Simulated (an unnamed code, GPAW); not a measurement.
# InGaSeS (model structure): what the settings do to the optical spectrum, part 2 of 2

How far do the settings move the optical read-outs of InGaSeS (model structure)? The structure is a model built here, which may or may not match a known phase. The cell is first relaxed with the unnamed code.

GPAW 26.7.0; DFT, PBE, plane-wave PAW (GPAW data sets), scalar-relativistic, RPA, optical limit.

So far. Step 3 (Ground state): There is a gap, 1.64 eV on this mesh (points off the mesh can give less), so no carriers' term is needed. Step 6 (Scissors of 2 eV): The static polarisability goes from 3.94 to 2.81 Å.

### 7. Broadening, 0.02 eV

The broadening is typed; it stands in for lifetimes and for the finite mesh, and it sets peak heights.

df.py reads:

```python
from gpaw.response.df import DielectricFunction

df = DielectricFunction('full.gpw', frequencies={'type': 'nonlinear', 'domega0': 0.03, 'omega2': 8},
                        ecut=30,
                        eta=0.02,
                        nbands=60,
                        truncation='2D',
                        txt='df.txt')
for direction in ['x']:
    df.get_polarizability(xc='RPA', direction=direction, filename=f'df_{direction}.csv')
```

The run is started by

```sh
$ OMP_NUM_THREADS=1 python df.py
```

Numbers of over 12 decimals in the logs are rounded to 6 here.

What it wrote:

```text
Using integrator: PointIntegrator
NonLinearFrequencyDescriptor(from 0.000 to 34.099 eV, 412 points)
Nonperiodic BCs:  [False False  True]
Using integrator: PointIntegrator
NonLinearFrequencyDescriptor(from 0.000 to 34.099 eV, 412 points)
Nonperiodic BCs:  [False False  True]

Calculating chi0 body with:
    Ground state adapter containing:
    Number of spins: 1
    Number of kpoints: 576
    Number of irreducible kpoints: 61
    Number of completely occupied states: 14
    Number of partially occupied states: 14

    Linear response parametrization:
    q_c: [0.0, 0.0, 0.0]
[...]
Calculating chi0 optical extensions with:
    Ground state adapter containing:
    Number of spins: 1
    Number of kpoints: 576
    Number of irreducible kpoints: 61
    Number of completely occupied states: 14
    Number of partially occupied states: 14

    Linear response parametrization:
    Number of frequency points: 412
    Planewave cutoff: 30.0
    Number of bands: 60
    Number of planewaves: 97
    Broadening (eta): 0.02
Integrating chi0 head and wings.

Symmetries of q_c:
    Direct symmetries (Uq -> q): 6
    Indirect symmetries (TUq -> q): 6
In total 12 allowed symmetries.

61 groups of equivalent kpoints. 89.409722% reduction.

Integral kind: spectral function wings
```

This step gave:

```
static polarisability along x : 3.941 Å
```

The absorbance of the free sheet has structure finer than the step of the table below, so its rows give means over 0.5 eV, whole bins alone (the curve runs from 0 to 17.7 eV). Peaks (eV: height): base run 3.89: 19.2, 4.16: 18.9, 4.75: 22.4, 6.60: 15.2; broadening, 0.02 eV 3.47: 10.3, 3.89: 22.4, 4.20: 20.4, 4.52: 24.8, 4.75: 25.4, 5.51: 14.5, 6.60: 15.9.

The runs together. Table of absorbance of the free sheet by photon energy; means over each step:

```
photon energy (eV)  base run (%)  broadening, 0.02 eV (%)
               0.5       0.00391                  0.00156
               1.0        0.0170                  0.00680
               1.5        0.0519                   0.0209
               2.0         0.277                    0.151
               2.5          2.84                     2.90
               3.0          4.70                     4.69
               3.5          7.55                     7.08
               4.0          17.2                     18.0
               4.5          19.1                     19.2
               5.0          16.3                     16.3
               5.5          12.8                     12.8
               6.0          11.5                     11.3
               6.5          14.4                     14.5
               7.0          13.4                     13.5
               7.5          11.6                     11.7
               8.0          8.65                     8.42
               8.5          7.95                     7.94
               9.0          6.08                     5.93
               9.5          6.74                     6.77
              10.0          6.84                     6.80
              10.5          6.43                     6.44
              11.0          5.42                     5.37
              11.5          5.33                     5.32
              12.0          4.69                     4.71
              12.5          3.39                     3.31
              13.0          3.03                     2.98
              13.5          2.72                     2.67
              14.0          2.63                     2.58
              14.5          2.72                     2.70
              15.0          2.64                     2.59
              15.5          3.09                     3.11
              16.0          3.07                     3.05
              16.5          3.01                     2.99
              17.0          2.96                     2.97
```

The static polarisability stays at 3.94 Å.

### 8. Local-field cutoff, 15 eV

Local fields come from the short-wavelength part of the response; the cutoff sets how many plane waves describe it.

df.py reads:

```python
from gpaw.response.df import DielectricFunction

df = DielectricFunction('full.gpw', frequencies={'type': 'nonlinear', 'domega0': 0.03, 'omega2': 8},
                        ecut=15,
                        eta=0.05,
                        nbands=60,
                        truncation='2D',
                        txt='df.txt')
for direction in ['z']:
    df.get_polarizability(xc='RPA', direction=direction, filename=f'df_{direction}.csv')
```

The run is started by

```sh
$ OMP_NUM_THREADS=1 python df.py
```

What it wrote:

```text
Using integrator: PointIntegrator
NonLinearFrequencyDescriptor(from 0.000 to 34.099 eV, 412 points)
Nonperiodic BCs:  [False False  True]
Using integrator: PointIntegrator
NonLinearFrequencyDescriptor(from 0.000 to 34.099 eV, 412 points)
Nonperiodic BCs:  [False False  True]

Calculating chi0 body with:
    Ground state adapter containing:
    Number of spins: 1
    Number of kpoints: 576
    Number of irreducible kpoints: 61
    Number of completely occupied states: 14
    Number of partially occupied states: 14

    Linear response parametrization:
    q_c: [0.0, 0.0, 0.0]
[...]
Calculating chi0 optical extensions with:
    Ground state adapter containing:
    Number of spins: 1
    Number of kpoints: 576
    Number of irreducible kpoints: 61
    Number of completely occupied states: 14
    Number of partially occupied states: 14

    Linear response parametrization:
    Number of frequency points: 412
    Planewave cutoff: 15.0
    Number of bands: 60
    Number of planewaves: 43
    Broadening (eta): 0.05
Integrating chi0 head and wings.

Symmetries of q_c:
    Direct symmetries (Uq -> q): 6
    Indirect symmetries (TUq -> q): 6
In total 12 allowed symmetries.

61 groups of equivalent kpoints. 89.409722% reduction.

Integral kind: spectral function wings
```

The local-field cutoff is low, so local fields may not be converged.

The Im polarisability per area has structure finer than the step of the table below, so its rows give means over 0.5 eV, whole bins alone (the curve runs from 0 to 17.7 eV). Peaks (eV: height): base run 9.96: 0.383, 11.79: 0.731, 14.59: 1.35; local-field cutoff, 15 eV 9.62: 0.384, 11.71: 0.718, 14.49: 1.30.

The runs together. The Im polarisability per area by photon energy; means over each step:

```
photon energy (eV)  base run (Å)  local-field cutoff, 15 eV (Å)
               0.5        2.5e-4                         2.4e-4
               1.0        5.7e-4                         5.4e-4
               1.5       0.00205                        0.00188
               2.0        0.0124                         0.0110
               2.5        0.0179                         0.0159
               3.0        0.0286                         0.0262
               3.5        0.0258                         0.0245
               4.0        0.0305                         0.0310
               4.5        0.0561                         0.0613
               5.0        0.0900                         0.0772
               5.5        0.0713                         0.0666
               6.0        0.0924                         0.0902
               6.5         0.142                          0.122
               7.0        0.0791                         0.0729
               7.5        0.0713                         0.0681
               8.0         0.114                          0.105
               8.5         0.160                          0.147
               9.0         0.212                          0.216
               9.5         0.319                          0.330
              10.0         0.326                          0.313
              10.5         0.227                          0.236
              11.0         0.291                          0.305
              11.5         0.548                          0.548
              12.0         0.590                          0.592
              12.5         0.620                          0.637
              13.0         0.762                          0.778
              13.5         0.909                          0.953
              14.0          1.15                           1.16
              14.5          1.26                           1.21
              15.0         0.992                          0.927
              15.5         0.883                          0.864
              16.0         0.773                          0.748
              16.5         0.835                          0.822
              17.0         0.779                          0.815
```

### 9. Result

Missteps, static runs and runs along another axis are left out of this table.

The runs compared:

```
no.                       run  static polarisability along x (Å)
  1  dielectric function, RPA                              3.940
  2          scissors of 2 eV                              2.808
  3       broadening, 0.02 eV                              3.941
```

### 10. Outcome

```json
{
 "static polarisability along x": "3.94 Å"
}
```

In words: The static polarisability moves most in “scissors of 2 eV” (-29 %). It changes by under 1 % in “broadening, 0.02 eV”. On the mesh the gap is 1.64 eV and the least direct gap 1.73 eV, so on this mesh the band edges lie at different points. Across the runs of step 9 the static polarisability along x runs from 2.81 Å (scissors of 2 eV) to 3.94 Å (broadening, 0.02 eV). Excitons and phonon-assisted transitions are missing; PBE gaps are as a rule too small, which pulls the onset down and the polarisability up. Spin-orbit coupling is left out although heavy atoms are present. The curves end at 18 eV, about where the summed bands run out. GPAW gives the polarisability directly, with the Coulomb interaction cut off across the sheet. In the base run the sum runs over mesh points 0.08 Å⁻¹ apart with no interpolation, so peaks are partly noise of the mesh and static values carry its error.

[Machine, clock and banner lines and Python warnings are left out of the logs.]

[Logs are printed without paths, hosts, clocks, repeated set-up lines and the standing remarks that a program may print on its own settings, such as how far it seeks lower states.]

[Hosts, paths, dates, database ids (printed as entryN), source tags and the programs' standing remarks are cut or masked in the printed files.]
